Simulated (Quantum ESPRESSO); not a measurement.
# Monolayer MgAl2S4: surface electronic structure

Wanted: the bands by layer, the work function or ionisation potential, and valence spectra of monolayer MgAl2S4.

Program: Quantum ESPRESSO 7.5. Level of theory: DFT, PBEsol, plane waves, ultrasoft GBRV pseudopotentials, scalar-relativistic. Results are calculated unless marked as measured.

## 1. Starting point

The structure is trigonal, space group R-3m (No. 166). The conventional cell has a = 3.715 Å, b = 3.715 Å, c = 38.883 Å, α = 90.00°, β = 90.00°, γ = 120.00°. Nearest to S lie 1 Al at 2.17 Å and 3 Mg at 2.55 Å. Nearest to S lie 3 Al at 2.35 Å. Al has 4 S at 2.17 to 2.35 Å nearest. Mg has 6 S at 2.55 Å nearest. Farther neighbours and most contacts between anions are not listed.

## 2. The crystal that the slab is cut from

The crystal itself, as given and without relaxation, is the reference for what the surface changes.

File scf.in:

```
&control
  calculation = 'scf'
  prefix = 'pes'
  outdir = './tmp'
  pseudo_dir = './pp'
  tprnfor = .true.
  tstress = .true.
/
&system
  ibrav = 0
  nat = 7
  ntyp = 3
  ecutwfc = 40.0
  ecutrho = 200.0
  occupations = 'smearing'
  nbnd = 24
  smearing = 'fd'
  degauss = 0.00147
/
&electrons
  conv_thr = 7e-09
  mixing_beta = 0.5
  electron_maxstep = 120
/
ATOMIC_SPECIES
S 32.0600 s_pbesol_v1.4.uspp.F.UPF
Al 26.9815 al_pbesol_v1.uspp.F.UPF
Mg 24.3050 mg_pbesol_v1.4.uspp.F.UPF
CELL_PARAMETERS angstrom
 1.857615930 1.072495057 12.961138614
 -1.857615930 1.072495057 12.961138614
 0.000000000 -2.144990114 12.961138614
ATOMIC_POSITIONS crystal
S 0.702187000 0.702187000 0.702187000
S 0.297813000 0.297813000 0.297813000
S 0.883776000 0.883776000 0.883776000
S 0.116224000 0.116224000 0.116224000
Al 0.758004000 0.758004000 0.758004000
Al 0.241996000 0.241996000 0.241996000
Mg 0.000000000 0.000000000 0.000000000
K_POINTS automatic
8 8 8 0 0 0
```

On the command line:

```sh
$ OMP_NUM_THREADS=1 mpirun -n 8 pw.x -nk 8 -in scf.in > scf.out
```

The program printed:

```text
Program PWSCF v.7.5 starts

     This program is part of the open-source Quantum ESPRESSO suite
     for quantum simulation of materials; please cite
         "P. Giannozzi et al., J. Phys.:Condens. Matter 21 395502 (2009);
         "P. Giannozzi et al., J. Phys.:Condens. Matter 29 465901 (2017);
         "P. Giannozzi et al., J. Chem. Phys. 152 154105 (2020);
          URL
     in publications or presentations arising from this work. More details at

     Parallel version (MPI & OpenMP), running on       8 processor cores
     Number of MPI processes:                 8
     Threads/MPI process:                     1

     MPI processes distributed on     1 nodes
     8676 MiB available memory on the printing compute node when the environment starts

     Current dimensions of program PWSCF are:
     Max number of different atomic species (ntypx) = 10
     Max number of k-points (npk) =  40000
     Max angular momentum in pseudopotentials (lmaxx) =  4
     Message from routine setup:
     using ibrav=0 with symmetry is DISCOURAGED, use correct ibrav instead

     K-points division:     npool     =       8
     Subspace diagonalization in iterative solution of the eigenvalue problem:
     a serial algorithm will be used

     G-vector sticks info
     --------------------
     sticks:   dense  smooth     PW     G-vecs:    dense   smooth      PW
     Sum        2729    2189    713                49887    35691    6573

     Using Slab Decomposition

     bravais-lattice index     =            0
     lattice parameter (alat)  =      24.8261  a.u.
     unit-cell volume          =    1045.5438 (a.u.)^3
     number of atoms/cell      =            7
     number of atomic types    =            3
     number of electrons       =        40.00
     number of Kohn-Sham states=           24
     kinetic-energy cutoff     =      40.0000  Ry
     charge density cutoff     =     200.0000  Ry
     scf convergence threshold =      7.0E-09
     mixing beta               =       0.5000
     number of iterations used =            8  plain     mixing
     Exchange-correlation= SLA  PW   PSX  PSC
                           (   1   4  10   8   0   0   0)

     celldm(1)=  24.826147  celldm(2)=   0.000000  celldm(3)=   0.000000
     celldm(4)=   0.000000  celldm(5)=   0.000000  celldm(6)=   0.000000

     crystal axes: (cart. coord. in units of alat)
               a(1) = (   0.141399   0.081637   0.986581 )
               a(2) = (  -0.141399   0.081637   0.986581 )
               a(3) = (   0.000000  -0.163273   0.986581 )

     reciprocal axes: (cart. coord. in units 2 pi/alat)
               b(1) = (  3.536100  2.041568  0.337867 )
               b(2) = ( -3.536100  2.041568  0.337867 )
               b(3) = (  0.000000 -4.083136  0.337867 )

     PseudoPot. # 1 for S  read from file:
     ./pp/s_pbesol_v1.4.uspp.F.UPF
     Pseudo is Ultrasoft + core correction, Zval =  6.0
     Generated by new atomic code, or converted to UPF format
     Using radial grid of  907 points,  6 beta functions with:
                l(1) =   0
                l(2) =   0
                l(3) =   1
                l(4) =   1
                l(5) =   2
                l(6) =   2
     Q(r) pseudized with  8 coefficients,  rinner =    1.300   1.300   1.300
                                                       1.300   1.300

     PseudoPot. # 2 for Al read from file:
     ./pp/al_pbesol_v1.uspp.F.UPF
     Pseudo is Ultrasoft + core correction, Zval =  3.0
     Generated by new atomic code, or converted to UPF format
     Using radial grid of  893 points,  3 beta functions with:
                l(1) =   0
                l(2) =   1
                l(3) =   2
     Q(r) pseudized with  8 coefficients,  rinner =    0.900   0.900   0.900
                                                       0.900   0.900

     PseudoPot. # 3 for Mg read from file:
     ./pp/mg_pbesol_v1.4.uspp.F.UPF
     Pseudo is Ultrasoft, Zval = 10.0
     Generated by new atomic code, or converted to UPF format
     Using radial grid of  821 points,  7 beta functions with:
                l(1) =   0
                l(2) =   0
                l(3) =   0
                l(4) =   1
                l(5) =   1
                l(6) =   2
                l(7) =   2
     Q(r) pseudized with  8 coefficients,  rinner =    1.200   1.200   1.200
                                                       1.200   1.200

     atomic species   valence    mass     pseudopotential
     S                 6.00    32.06000     S ( 1.00)
     Al                3.00    26.98150     Al( 1.00)
     Mg               10.00    24.30500     Mg( 1.00)

     12 Sym. Ops., with inversion, found

   Cartesian axes

     site n.     atom                  positions (alat units)
         1        S      tau(   1) = (   0.0000000   0.0000000   2.0782928  )
         2        S      tau(   2) = (   0.0000000   0.0000000   0.8814499  )
         3        S      tau(   3) = (  -0.0000000   0.0000000   2.6157496  )
         4        S      tau(   4) = (  -0.0000000  -0.0000000   0.3439931  )
         5        Al     tau(   5) = (  -0.0000000   0.0000000   2.2434968  )
         6        Al     tau(   6) = (  -0.0000000  -0.0000000   0.7162459  )
         7        Mg     tau(   7) = (   0.0000000   0.0000000   0.0000000  )

     number of k points=    65  Fermi-Dirac smearing, width (Ry)=  0.0015
                       cart. coord. in units 2pi/alat
        k(    1) = (   0.0000000   0.0000000   0.0000000), wk =   0.0039062
        k(    2) = (   0.0000000  -0.5103921   0.0422334), wk =   0.0234375
        k(    3) = (   0.0000000  -1.0207841   0.0844668), wk =   0.0234375
        k(    4) = (   0.0000000  -1.5311762   0.1267002), wk =   0.0234375
        k(    5) = (   0.0000000   2.0415682  -0.1689336), wk =   0.0117188
        k(    6) = (  -0.4420125  -0.2551960   0.0844668), wk =   0.0234375
        k(    7) = (  -0.4420125  -0.7655881   0.1267002), wk =   0.0468750
        k(    8) = (  -0.4420125  -1.2759802   0.1689336), wk =   0.0468750
        k(    9) = (  -0.4420125   2.2967643  -0.1267002), wk =   0.0468750
        k(   10) = (  -0.4420125   1.7863722  -0.0844668), wk =   0.0468750
        k(   11) = (  -0.4420125   1.2759802  -0.0422334), wk =   0.0468750
        k(   12) = (  -0.4420125   0.7655881   0.0000000), wk =   0.0234375
        k(   13) = (  -0.8840250  -0.5103921   0.1689336), wk =   0.0234375
        k(   14) = (  -0.8840250  -1.0207841   0.2111670), wk =   0.0468750
        k(   15) = (  -0.8840250   2.5519603  -0.0844668), wk =   0.0468750
[...]
-69.8197 -36.7889 -36.7884 -36.7669  -9.4723  -9.4142  -8.1159  -7.3857
[...]
k =-0.4420-0.7656 0.1267 (  4457 PWs)   bands (ev):

[...]
k =-0.4420-1.2760 0.1689 (  4479 PWs)   bands (ev):

[...]
k =-0.4420 2.2968-0.1267 (  4474 PWs)   bands (ev):

[...]
k =-0.4420 1.7864-0.0845 (  4483 PWs)   bands (ev):

[...]
k =-0.4420 1.2760-0.0422 (  4476 PWs)   bands (ev):

[...]
k =-0.4420 0.7656 0.0000 (  4455 PWs)   bands (ev):

[...]
k =-0.8840-0.5104 0.1689 (  4455 PWs)   bands (ev):

[...]
k =-0.8840-1.0208 0.2112 (  4471 PWs)   bands (ev):

[...]
k =-0.8840 2.5520-0.0845 (  4477 PWs)   bands (ev):

[...]
k =-0.8840 2.0416-0.0422 (  4489 PWs)   bands (ev):

[...]
k =-0.8840 1.5312 0.0000 (  4477 PWs)   bands (ev):

[...]
k =-1.3260-0.7656 0.2534 (  4474 PWs)   bands (ev):

[...]
k =-1.3260 2.8072-0.0422 (  4474 PWs)   bands (ev):

[...]
k =-1.3260 2.2968-0.0000 (  4487 PWs)   bands (ev):

[...]
k = 1.7680 1.0208-0.3379 (  4468 PWs)   bands (ev):

[...]
k = 0.0000 0.0000 0.1267 (  4441 PWs)   bands (ev):

[...]
k = 0.0000-0.5104 0.1689 (  4429 PWs)   bands (ev):

[...]
k = 0.0000-1.0208 0.2112 (  4461 PWs)   bands (ev):

[...]
k = 0.0000 2.5520-0.0845 (  4454 PWs)   bands (ev):

[...]
k = 0.0000 2.0416-0.0422 (  4468 PWs)   bands (ev):

[...]
k = 0.0000 1.5312 0.0000 (  4461 PWs)   bands (ev):

[...]
k = 0.0000 1.0208 0.0422 (  4451 PWs)   bands (ev):

[...]
k =-0.4420-0.2552 0.2112 (  4420 PWs)   bands (ev):

[...]
k =-0.4420-0.7656 0.2534 (  4451 PWs)   bands (ev):

[...]
k =-0.4420 2.8072-0.0422 (  4480 PWs)   bands (ev):

[...]
k =-0.4420 2.2968-0.0000 (  4476 PWs)   bands (ev):

[...]
k =-0.4420 1.7864 0.0422 (  4482 PWs)   bands (ev):

[...]
k =-0.4420 1.2760 0.0845 (  4475 PWs)   bands (ev):

[...]
k =-0.8840-0.5104 0.2956 (  4456 PWs)   bands (ev):

[...]
k =-0.8840 3.0624 0.0000 (  4473 PWs)   bands (ev):

[...]
k =-0.8840 2.5520 0.0422 (  4480 PWs)   bands (ev):

[...]
k =-0.8840 2.0416 0.0845 (  4487 PWs)   bands (ev):

[...]
k =-0.8840 1.5312 0.1267 (  4472 PWs)   bands (ev):

[...]
k = 2.2101 1.2760-0.2956 (  4468 PWs)   bands (ev):

[...]
k = 2.2101 0.7656-0.2534 (  4476 PWs)   bands (ev):

[...]
k = 2.2101 0.2552-0.2112 (  4490 PWs)   bands (ev):

[...]
k = 2.2101-0.2552-0.1689 (  4494 PWs)   bands (ev):

[...]
k = 1.7680 1.0208-0.2112 (  4482 PWs)   bands (ev):

[...]
k = 1.7680 0.5104-0.1689 (  4479 PWs)   bands (ev):

[...]
k = 1.3260 0.7656-0.1267 (  4471 PWs)   bands (ev):

[...]
k = 0.0000 0.0000 0.2534 (  4447 PWs)   bands (ev):

[...]
k = 0.0000-0.5104 0.2956 (  4436 PWs)   bands (ev):

[...]
k = 0.0000 3.0624 0.0000 (  4466 PWs)   bands (ev):

[...]
k = 0.0000 2.5520 0.0422 (  4458 PWs)   bands (ev):

[...]
k = 0.0000 2.0416 0.0845 (  4474 PWs)   bands (ev):

[...]
k =-0.4420-0.2552 0.3379 (  4429 PWs)   bands (ev):

[...]
k =-0.4420 3.3175 0.0422 (  4454 PWs)   bands (ev):

[...]
k =-0.4420 2.8072 0.0845 (  4471 PWs)   bands (ev):

[...]
k =-0.4420 2.2968 0.1267 (  4474 PWs)   bands (ev):

[...]
k = 2.6521 1.5312-0.2534 (  4450 PWs)   bands (ev):

[...]
k = 2.6521 1.0208-0.2112 (  4475 PWs)   bands (ev):

[...]
k = 2.6521 0.5104-0.1689 (  4486 PWs)   bands (ev):

[...]
k = 2.2101 1.2760-0.1689 (  4463 PWs)   bands (ev):

[...]
k = 0.0000 0.0000 0.3801 (  4445 PWs)   bands (ev):

[...]
k = 0.0000 3.5727 0.0845 (  4438 PWs)   bands (ev):

[...]
k = 0.0000 3.0624 0.1267 (  4464 PWs)   bands (ev):

[...]
k = 3.0941 1.7864-0.2112 (  4439 PWs)   bands (ev):

[...]
-1.2134  -0.3000   1.1140   1.1701   1.6449   1.7311   1.7541   2.5202
     3.2174   3.6407   3.7265   4.1599   6.9742   7.0944   8.4914   8.7151

          k = 3.0941 1.2760-0.1689 (  4464 PWs)   bands (ev):

   -69.8196 -36.7900 -36.7887 -36.7668  -9.2318  -9.2098  -7.9260  -7.2907
    -1.1506  -0.4486   0.4176   0.4738   1.2792   1.3044   1.5596   2.3695
     2.6970   2.9639   3.5612   3.8707   7.7295   7.8211   8.1544   8.2955

          k = 0.0000 0.0000-0.5068 (  4454 PWs)   bands (ev):

   -69.8197 -36.7882 -36.7882 -36.7671  -9.5752  -9.5540  -8.2118  -7.4501
    -1.2949  -0.3494   1.6938   1.9054   1.9054   1.9225   1.9225   2.4655
     3.8030   3.8030   4.2119   4.2119   6.3368   6.3974   8.8504   9.0058

     the Fermi energy is     5.5243 ev

!    total energy              =    -235.08841661 Ry
     estimated scf accuracy    <          2.5E-09 Ry
     smearing contrib. (-TS)   =      -0.00000000 Ry
     internal energy E=F+TS    =    -235.08841661 Ry

     The total energy is F=E-TS. E is the sum of the following terms:
     one-electron contribution =    -205.28668949 Ry
     hartree contribution      =     113.55713352 Ry
     xc contribution           =     -58.68065781 Ry
     ewald contribution        =     -84.67820283 Ry

     convergence has been achieved in  12 iterations

     Forces acting on atoms (cartesian axes, Ry/au):

     atom    1 type  1   force =    -0.00000000   -0.00000000   -0.00230308
     atom    2 type  1   force =     0.00000000    0.00000000    0.00230308
     atom    3 type  1   force =     0.00000000   -0.00000000    0.00322556
     atom    4 type  1   force =     0.00000000    0.00000000   -0.00322556
     atom    5 type  2   force =    -0.00000000    0.00000000   -0.00076300
     atom    6 type  2   force =    -0.00000000    0.00000000    0.00076300
     atom    7 type  3   force =     0.00000000    0.00000000    0.00000000

     Total force =     0.005708     Total SCF correction =     0.000066

     Computing stress (Cartesian axis) and pressure

          total   stress  (Ry/bohr**3)                   (kbar)     P=      -16.39
  -0.00012163   0.00000000  -0.00000000          -17.89        0.00       -0.00
  -0.00000000  -0.00012163   0.00000000           -0.00      -17.89        0.00
  -0.00000000   0.00000000  -0.00009094           -0.00        0.00      -13.38

     XML data file, charge density, pseudopotentials, collected wavefunctions

     Called by init_run:

     Called by electrons:

     Called by c_bands:

     Called by *egterg:

     Called by h_psi:
                                        0.00s GPU  (     541 calls)

     General routines

     Parallel routines

=------------------------------------------------------------------------------=
   JOB DONE.
=------------------------------------------------------------------------------=
```

Wall time 6.3 min (8 MPI ranks of Arm Neoverse N1, shared host); 50 min of CPU time.

This step gave:

```
free energy       : -3198.5409 eV
Fermi energy      : 5.524 eV
pressure          : -1.639 GPa
gap on the k-mesh : 1.892 eV
```

At this level the gap is 1.89 eV on the k-mesh of the self-consistent run, which can miss the band edges.

(Part 1 of 7 ends here.)

[Logs are printed without paths, hosts, clocks, repeated set-up lines and the standing remarks that a program may print on its own settings, such as how far it seeks lower states.]

[Hosts, paths, dates, database ids (printed as entryN), source tags and the programs' standing remarks are cut or masked in the printed files.]

[Maps of the electrostatic potential energy from the unnamed code leave out the sawtooth potential of an applied field or a dipole correction, so their vacuum need not be flat; work functions include it.]
